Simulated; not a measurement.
# SiC (F-43m): V_C, q = +1, part 2 of 2

How does the lattice of SiC (F-43m) respond to V_C at charge +1, and which states lie at the filling edge? The model is a cell of 96 host atoms with 1 C taken out.

Plane-wave PAW DFT, r2SCAN; relaxation and single points of a defect supercell at fixed charge in a uniform background.

So far: Set-up; Geometry, r2SCAN.

## (3) Single point

Level of this step: plane-wave PAW DFT, r2SCAN; single point of a charged defect supercell on the structure relaxed with r2SCAN; PAW set soft_1.

The relaxed structure is kept and the sampling changed to a 2×2×2 shifted mesh. This run also reports how far each state near the gap is spread, and the spin density at the nuclei.

The sampling is now a 2×2×2 shifted mesh.

File qp1_M1.point/input.yaml:

```yaml
crystal:
  checkpoint: "../qp1_M1.relax.run"
  host: checkpoint
total_charge: 1
basis:
  ecutwfc: 500
  xc_grid: 2
hamiltonian:
  xc: r2scan
  pseudopotentials: { kind: paw, paw: { folder: soft_1 } }
kpoints:
  mp_grid: { grid: [2, 2, 2], shift: [0.5, 0.5, 0.5] }
magnetization:
  spin_polarized: true
  initial_magnetization: 1
  spin_locking: { lock_magnetization: hard }
scf:
  occupations: { method: fermi_dirac, width: 0.01 }
  max_iter: 100
output:
  forces: true
  eigenvalues: true
  charged_corrections:
    epsilon: 7.06
    static_epsilon: 10.43
    defect_position: [0.416667, 0.5625, 0.5625]
  eigenstates: { localisation: true }
  populations: true
  efg: {}
checkpoint:
  read: "../qp1_M1.relax.run"
  write: "../qp1_M1.point.run"
  compress: false
  write_wavefunctions: false
  write_every: 100000
```

The run is started by

```sh
dft run input.yaml --threads 4 --pin off --max-ram 15073MiB --backend cpu --events-out ev --progress --plain --runs-dir out
```

Numbers of over 12 decimals in the logs are rounded to 6 here.

The program printed:

```text
[...]
crystal.checkpoint: the structure is that of <dir>, a `relax` run, at its step 14: its result, under r2scan at a charge of 1 e; 95 atoms read, 0 with a starting moment; crystal.structure_sha256 for this input is
[...]
Crystal: 95 atoms, lattice volume = 992.252 Å³
Basis set: ecut = 500 eV, 25191 PW (Γ), exchange–correlation on 144×180×180 points (8 copies of the dense FFT grid, shifted against one another)
Bands: 285, of which v1, the nominal top of the filled ones, is band 190 counted from 1 (189 counted from 0)
Symmetry: 1 space group operations
[...]
k-points: 4 of 8 (time reversal used)
[...]
Stability of the state it starts from, as read at its close in the collinear treatment: not read, because the mixer in use, unlike msr1, does not test its closes by its own steps (another_mixer); its run was given moments
Starting moments: Σ|m| = 1 μB on 95 of 95 sites; this step starts from the density that it was given
[...]
SCF iter  11: F=-42538.292037 eV  HF=-42538.292037 eV  |F-HF|=5.68e-10  |Δ(HF+E_count)|=   1.48e-8  Δρ=3.48e-7 (↑3.47e-7 ↓3.48e-7)  dr2=3.33e-9  dr2_τ=1.55e-11  dr2_m=2.20e-10  M=1.000 μB ∫|m|=1.178 μB  ethr=6.02e-12  ⟨swp⟩=4.2  Hψ=5822  notcnv=0
SCF 1 converged in 11 iterations: F = -42538.292037 eV  dr2 = 3.33e-9
[...]
this state was not tested for a lower state beside it, because the mixer in use, unlike msr1, does not test its closes by its own steps (another_mixer; see scf.mixing.algorithm and scf.lower_state_search)
SCF converged after 11 iterations
Magnetization: 1.0000 μB (190.0000 up, 189.0000 down)
Absolute magnetization: 1.1827 μB (∫|ρ↑−ρ↓|, with the PAW one-centre terms)
[...]
Per-site moments (μB) at R_I (Å): [(1.0576284496562164e-5, 0.777781), (7.730016216658175e-5, 0.776786), (5.6610494254481426e-5, 0.776786), [... 92 left out ...]
Free energy (F): -42538.292037 eV
[...]
Internal energy: -42538.292037 eV  (E = F + TS)
E sigma→0 (E₀):  -42538.292037 eV
Fermi energy:    11.043129 (↑ 11.043235, ↓ 10.275325) eV
[...]
--- Forces (eV/Å), atoms counted from 1 ---
  atom   1  Si     0.05602380    -0.01156534    -0.01134725
  atom   2  C     -0.04420318     0.00248809     0.00280617
  [... 19 atoms left out ...]
  atom  22  C     -0.02314686     0.01118951     0.01219093
  [... 25 atoms left out ...]
  atom  48  C      0.00315071    -0.01478727     0.01852314
  [... 4 atoms left out ...]
  atom  53  Si     0.00160325    -0.05632848    -0.06081209
  atom  54  Si     0.05669583    -0.00530632     0.09034579
  atom  55  C     -0.05710042     0.04607492     0.02614293
  [... 3 atoms left out ...]
  atom  59  C      0.00448280     0.01836986    -0.01578395
  atom  60  Si     0.05940758     0.08281619     0.00448360
  atom  61  C     -0.06080762     0.02934924     0.04467583
  [... 22 atoms left out ...]
  atom  84  Si     0.02379719     0.02689961     0.03239150
  atom  85  C     -0.05778547     0.00069809     0.00621819
  [... 10 atoms left out ...]
  max |Σ_I F_I| component: 1.76e-2 eV/Å
--- PAW observables at the nuclei: V_zz in 10²¹ V/m², potentials from the cell's mean, atoms counted from 1 ---
  [... 42 lines on atoms farther from the defect left out ...]
  atom  22  C  V_zz =    +1.209260   η = 0.2851   by run symmetry: allowed
            electrostatic potential = -418.021386 V   contact ρ = 865.674325 e/Å³   contact ρ_s (e/Å³): all electrons -0.009913, valence -0.009271
  [... 50 lines on atoms farther from the defect left out ...]
  atom  48  C  V_zz =    +1.027787   η = 0.2648   by run symmetry: allowed
[...]
atom  53  Si V_zz =    +5.583318   η = 0.3714   by run symmetry: allowed
[...]
atom  54  Si V_zz =    +5.680462   η = 0.2693   by run symmetry: allowed
[...]
atom  55  C  V_zz =    +0.489867   η = 0.4592   by run symmetry: allowed
[...]
atom  59  C  V_zz =    +1.030376   η = 0.2613   by run symmetry: allowed
[...]
atom  60  Si V_zz =    +5.668917   η = 0.2705   by run symmetry: allowed
[...]
atom  61  C  V_zz =    +0.492466   η = 0.4522   by run symmetry: allowed
[...]
atom  84  Si V_zz =    +5.417117   η = 0.3745   by run symmetry: allowed
[...]
atom  85  C  V_zz =    +1.212257   η = 0.3028   by run symmetry: allowed
[...]
--- Charged-cell corrections in eV (Makov–Payne, q = +1.000 e, ε = 7.060 of the electrons, 10.430 with the ions) ---
[...]
E_corr1          = +0.291298  (monopole, q²α_M/2εL)
  F Makov-Payne    = n/a  (the rows are of the electrons' constant alone; dft place-levels tells what screens the charge)
[...]
--- Band table (eV; the first three rows and the last of 8) ---
[...]
[... further k-points left out ...]
--- Löwdin populations: 95 sites ---
  site symbol       q [e]    m [muB]
     0     Si      2.9414     0.0001
     1      C      4.9661     0.0002
  [... 19 atoms left out ...]
    21      C      4.9297     0.0006
  [... 25 atoms left out ...]
    47      C      4.9347     0.0011
  [... 4 atoms left out ...]
    52     Si      3.1795     0.1510
    53     Si      3.1778     0.1688
    54      C      4.9482     0.0221
  [... 3 atoms left out ...]
    58      C      4.9345     0.0011
    59     Si      3.1784     0.1677
    60      C      4.9480     0.0220
  [... 22 atoms left out ...]
    83     Si      3.1828     0.1755
    84      C      4.9296    -0.0001
  [... 10 atoms left out ...]
  spilling = 0.010114 (of n_electrons = 379.000000)
```

Elapsed: 5.3 min, on 4 threads of Arm Neoverse V2, shared host; peak memory 7.4 GiB.

The column dr2 measures how far the density is from self-consistency, as an energy; F and HF (Harris–Foulkes) agree once it is small.

Under r2SCAN at a 2×2×2 shifted mesh the largest force component on this structure is 0.09 eV/Å.

States next to the filling edge at the first k-point, on the run's own zero (eigenstates.tsv). The participation number counts the atoms that a state is spread over, of 95; bands count from 0.

```csv
spin,band,energy (eV),occupation,participation,largest share on,share
down,183,8.673,1.00,61.1,C75,0.04
down,184,8.738,1.00,64.1,C16,0.03
down,185,8.749,1.00,57.7,C65,0.04
down,186,8.887,1.00,63.4,C4,0.03
down,187,9.092,1.00,61.8,C34,0.03
down,188,9.176,1.00,55.9,C67,0.03
down,189,11.447,0.00,62.2,Si84,0.07
down,190,11.569,0.00,19.6,Si53,0.11
down,191,11.821,0.00,14.5,Si53,0.19
down,192,11.998,0.00,10.5,Si54,0.20
down,193,12.407,0.00,91.0,Si13,0.01
up,184,8.729,1.00,63.8,C16,0.03
up,185,8.744,1.00,55.9,C65,0.04
up,186,8.878,1.00,63.3,C4,0.03
up,187,9.079,1.00,60.3,C34,0.03
up,188,9.170,1.00,55.3,C67,0.03
up,189,10.712,1.00,15.2,Si84,0.13
up,190,11.361,0.00,40.8,Si53,0.09
up,191,11.655,0.00,19.5,Si53,0.15
up,192,11.799,0.00,9.6,Si54,0.21
up,193,12.397,0.00,91.0,Si13,0.01
up,194,12.502,0.00,88.7,Si84,0.02
```

Under r2SCAN at the first k-point of a 2×2×2 shifted mesh, the highest filled state is spin up, spread over 15 of 95 atoms, and the lowest empty one, 0.65 eV above it, is spin up, spread over 41 of 95 atoms.

Valence electrons by atom (Löwdin), nearest atoms first, with the excess over far atoms of the same element, which can also hold differences between inequivalent host sites (the log counts sites from 0):

```csv
atom,distance from the centre (Å),electrons,excess
Si53,1.93,3.180,0.239
Si60,1.93,3.178,0.238
Si54,1.94,3.178,0.237
Si84,1.94,3.183,0.242
C48,3.02,4.935,-0.030
C59,3.02,4.935,-0.031
C85,3.03,4.930,-0.036
C22,3.04,4.930,-0.035
```

The atoms' spheres hold 0.34 of the 1 μB, none over 0.04 μB.

Contact couplings A = (2/3) μ0 ge μB gN μN ρs / (2S h), for each element's most abundant magnetic isotope:

```csv
atom,isotope,distance from the centre (Å),contact spin density (e/Å³),A (MHz)
Si84,29Si,1.94,1.21,-159.9
Si54,29Si,1.94,1.12,-147.7
Si60,29Si,1.93,1.12,-147.3
Si53,29Si,1.93,1.07,-141.4
C55,13C,3.10,0.125,20.8
C61,13C,3.10,0.124,20.7
C52,13C,3.10,0.124,20.6
C46,13C,3.10,0.123,20.6
C83,13C,3.10,0.117,19.5
C77,13C,3.10,0.117,19.5
```

From the caveats of place-levels on the r2SCAN run of this state at a 2×2×2 shifted mesh, each cut to its opening words:

- charge +1 (1 μB): it parts from the run at its places by a charge that spreads by about 1.7 Å along one vector (1.3 Å or more is wide), by its potential at epsilon 7.06, taken [...]
- charge +1 (1 μB): flagged: stability check not made

## (4) Outcome

```yaml
charge: +1
total_moment: 1.00 μB, locked in the input
energy_gained_in_the_first_finished_relaxation_of_this_state_as_set_up: 3.21 eV, from the randomly displaced start
largest_displacement_from_the_ideal_sites: 0.10 Å
atoms_nearest_to_the_centre: Si 1.93, Si 1.93, Si 1.94, Si 1.94, C 3.02, C 3.02, C 3.03, C 3.04 Å
highest_filled_state_at_the_first_k_point: spin up, spread over 15 of 95 atoms
lowest_empty_state_at_the_first_k_point: 0.65 eV above it, spin up, spread over 41 of 95 atoms
```

In words: At charge +1 the cell relaxes by 3.21 eV from its start (a figure that depends in part on that start) in its first finished relaxation; after the last one (r2SCAN) atoms stand up to 0.10 Å from the ideal sites; at the first k-point the highest filled state is spread over 15 of 95 atoms and the lowest empty one lies 0.65 eV above it. place-levels (r2SCAN) holds charge +1 at 1 μB, and puts (+2/+1) at 1.27 eV and (+1/0) at 1.59 eV above the valence top, with a gap of 1.70 eV. The energy fell by 3.213 eV from the randomly displaced start; against the sites as typed, Si84 ends farthest off, by 0.10 Å. Against a neutral run at the same places, place-levels reads the difference in charge as wide (1.65 Å where it is widest against the cell, wide from 1.31 Å); the carrier so read can be that of either run. What this leaves open: r2SCAN makes the gap too small and tends to spread out bound carriers.

[Logs are printed without paths, hosts, clocks, repeated set-up lines and the standing remarks that a program may print on its own settings, such as how far it seeks lower states.]

[Hosts, paths, dates, database ids (printed as entryN), source tags and the programs' standing remarks are cut or masked in the printed files.]

[A defect's name tells the site on which it was built; relaxed atoms can leave that site.]

[For some hosts the program warned that the k-mesh of the response run may be too coarse for force constants and the static dielectric constant; such warnings are not shown here.]
